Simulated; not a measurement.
# SiO2 (P4_32_12): G0W0 levels on several kinds of atomic data

Aim: G0W0 levels of SiO2 (P4_32_12) at Γ with PAW set soft_1, hard PAW, norm-conserving and all-electron data.

Main program and level: unnamed code; G0W0 on LDA, plane waves, several kinds of atomic data.

Report form: the programs' logs are mostly left out.

**1. Starting point**

Symmetry: P4_32_12, No. 96, tetragonal system. The conventional cell has a = 4.933 Å, b = 4.933 Å, c = 6.465 Å, α = 90.00°, β = 90.00°, γ = 90.00°. Nearest to Si lie 4 O at 1.62 Å. O has 2 Si at 1.62 Å nearest. Farther neighbours and most contacts between anions are not listed.

The cell and positions come from the Crystallography Open Database and are kept as given unless a step says otherwise.

**2. PAW set soft_1 data**

Now the one-shot GW correction: screening in the RPA, then the self-energy of the levels asked for. This step takes PAW set soft_1 files.

This step: G0W0 on LDA, plane waves, PAW; PAW set soft_1.

File input.yaml:

```yaml
crystal:
  lattice:
    - [4.9329, 0.0, 0.0]
    - [0.0, 4.9329, 0.0]
    - [0.0, 0.0, 6.4645]
  atoms:
    - { symbol: Si, position: [0.817705, 0.817705, 0.5] }
    - { symbol: Si, position: [0.682295, 0.317705, 0.25] }
    - { symbol: Si, position: [0.182295, 0.182295, 0.0] }
    - { symbol: Si, position: [0.317705, 0.682295, 0.75] }
    - { symbol: O, position: [0.26834, 0.36457, 0.80193] }
    - { symbol: O, position: [0.13543, 0.76834, 0.55193] }
    - { symbol: O, position: [0.73166, 0.63543, 0.30193] }
    - { symbol: O, position: [0.86457, 0.23166, 0.05193] }
    - { symbol: O, position: [0.76834, 0.13543, 0.44807] }
    - { symbol: O, position: [0.63543, 0.73166, 0.69807] }
    - { symbol: O, position: [0.23166, 0.86457, 0.94807] }
    - { symbol: O, position: [0.36457, 0.26834, 0.19807] }
kpoints:
  mp_grid: { grid: [2, 2, 2] }
hamiltonian:
  xc: lda
  pseudopotentials: { kind: paw, paw: { folder: soft_1 }, xc_functional: pbe }
scf:
  occupations: { method: fixed }
gw:
  n_empty_bands: 656
  ecut_chi: 150.0
  qp_bands: [v6, c3]
  qp_kpoints: [[0, 0, 0]]
  screening: { model: contour_deformation }
```

The run is started by

```console
dft run input.yaml --threads 2 --pin off --max-ram 73728MiB --backend cuda --events-out ev --progress --plain --runs-dir out --devices 1 --max-vram 13GiB
```

Run time: 13 s. Hardware: 1 × NVIDIA H100 80GB HBM3 (shared by 6 runs) with 2 threads of AMD EPYC 7R13 (Zen 3), shared host; peak memory 1.4 GiB.

This step gave:

- bands summed: 688
- RPA ε∞ on this mesh (eigenvalues): 2.326, 2.406, 2.406
- plane waves in the screening matrix: 633
- q-points in the mesh: 8
- least direct G0W0 gap on the computed points: 8.652 eV

**3. Hard PAW data**

This step: G0W0 on LDA, plane waves, PAW.

input.yaml: that of step 2 with these lines changed.

```diff
@@ -22,3 +22,3 @@
   xc: lda
-  pseudopotentials: { kind: paw, paw: { folder: soft_1 }, xc_functional: pbe }
+  pseudopotentials: { kind: paw, source: dft }
 scf:
```

Elapsed: 25 s, on 1 × NVIDIA H100 80GB HBM3 (shared by 6 runs) with 2 threads; peak memory 2.1 GiB; 32 s of CPU time.

Numbers from this step:

```yaml
bands_summed: 688
rpa_eps_infinity_on_this_mesh_eigenvalues: 2.323, 2.403, 2.403
plane_waves_in_the_screening_matrix: 633
q_points_in_the_mesh: 8
least_direct_g0w0_gap_on_the_computed_points: 8.699 eV
```

**4. Norm-conserving data**

This step: G0W0 on LDA, plane waves, norm-conserving pseudopotentials.

input.yaml: that of step 3 with these lines changed.

```diff
@@ -22,3 +22,3 @@
   xc: lda
-  pseudopotentials: { kind: paw, source: dft }
+  pseudopotentials: { kind: nc }
 scf:
```

Elapsed: 23 s, on 1 × NVIDIA H100 80GB HBM3 (shared by 6 runs) with 2 threads; peak memory 2.4 GiB; 33 s of CPU time.

This step gave:

```yaml
bands_summed: 688
rpa_eps_infinity_on_this_mesh_eigenvalues: 2.315, 2.394, 2.394
plane_waves_in_the_screening_matrix: 633
least_direct_g0w0_gap_on_the_computed_points: 8.752 eV
```

**5. All-electron data**

This step: G0W0 on LDA, plane waves, all-electron datasets made for the crystal.

input.yaml: that of step 4 with these lines changed.

```diff
@@ -22,3 +22,3 @@
   xc: lda
-  pseudopotentials: { kind: nc }
+  pseudopotentials: { kind: all_electron }
 scf:
```

Wall time 45 s (1 × NVIDIA H100 80GB HBM3 (shared by 6 runs) with 2 threads); peak memory 5.9 GiB; 59 s of CPU time.

Numbers from this step:

```yaml
bands_summed: 716
rpa_eps_infinity_on_this_mesh_eigenvalues: 2.336, 2.417, 2.417
plane_waves_in_the_screening_matrix: 633
least_direct_g0w0_gap_on_the_computed_points: 8.654 eV
```

**6. The levels at Γ**

LDA levels at Γ, in eV from the top filled level at Γ, which need not be the valence top:

```tsv
band	PAW set soft_1	hard PAW	norm-conserving	all-electron
v6	-1.337	-1.340	-1.337	-1.341
v5	-1.337	-1.340	-1.337	-1.341
v4	-0.844	-0.847	-0.847	-0.846
v3	-0.471	-0.473	-0.470	-0.473
v2	-0.471	-0.473	-0.470	-0.473
v1	0.000	0.000	0.000	0.000
c1	5.479	5.482	5.521	5.484
c2	8.513	8.508	8.531	8.509
c3	8.513	8.508	8.531	8.509
```

G0W0 levels at Γ, in eV from the top filled level at Γ, which need not be the valence top:

```tsv
band	PAW set soft_1	hard PAW	norm-conserving	all-electron
v6	-1.503	-1.492	-1.498	-1.505
v5	-1.503	-1.492	-1.498	-1.505
v4	-0.923	-0.920	-0.921	-0.924
v3	-0.510	-0.509	-0.505	-0.511
v2	-0.510	-0.509	-0.505	-0.511
v1	0.000	0.000	0.000	0.000
c1	8.652	8.699	8.752	8.655
c2	11.972	12.014	12.043	11.940
c3	11.972	12.014	12.043	11.940
```

Times are wall times on 1 × NVIDIA H100 80GB HBM3 (shared by 6 runs) with 2 threads of AMD EPYC 7R13 (Zen 3), shared host, good to a factor of about two.

```tsv
data	cutoff (eV)	plane waves	electrons	time	host memory (GiB)
PAW set soft_1	420	3097	64.0	13 s	1.4
hard PAW	930	10137	64.0	25 s	2.1
norm-conserving	1143	13835	64.0	23 s	2.4
all-electron	2640	48487	120.0	45 s	5.9
```

**7. Results**

| Property | Result |
| --- | --- |
| PAW set soft_1 | direct gap at Γ 8.65 eV (start 5.48 eV) |
| hard PAW | direct gap at Γ 8.70 eV (start 5.48 eV) |
| norm-conserving | direct gap at Γ 8.75 eV (start 5.52 eV) |
| all-electron | direct gap at Γ 8.65 eV (start 5.48 eV) |
| settings | 2×2×2 mesh, 656 empty bands, screening to 150 eV |

Against the all-electron run, the direct G0W0 gap at Γ differs by −0.003 eV (PAW set soft_1), +0.04 eV (hard PAW) and +0.10 eV (norm-conserving), and the starting gap by −0.01, −0.002 and +0.04 eV. The largest difference in any level is +0.10 eV, for c2 on norm-conserving data. All runs share mesh, empty bands and screening cutoff, which are modest; harder data converge more slowly in bands, so part of the differences is basis error.

[Paths, hosts, dates, memory and timing lines, banners, echoed tables and standing remarks are left out of the program output.]

[Logs are printed without paths, hosts, clocks, repeated set-up lines and the standing remarks that a program may print on its own settings, such as how far it seeks lower states.]

[Runs of the session that timed out or met a known fault of the program may be left out.]

[Cells called generated may have been cut or substituted from an entry of the Crystallography Open Database or the Materials Project.]

[Hosts, paths, dates, database ids (printed as entryN), source tags and the programs' standing remarks are cut or masked in the printed files.]
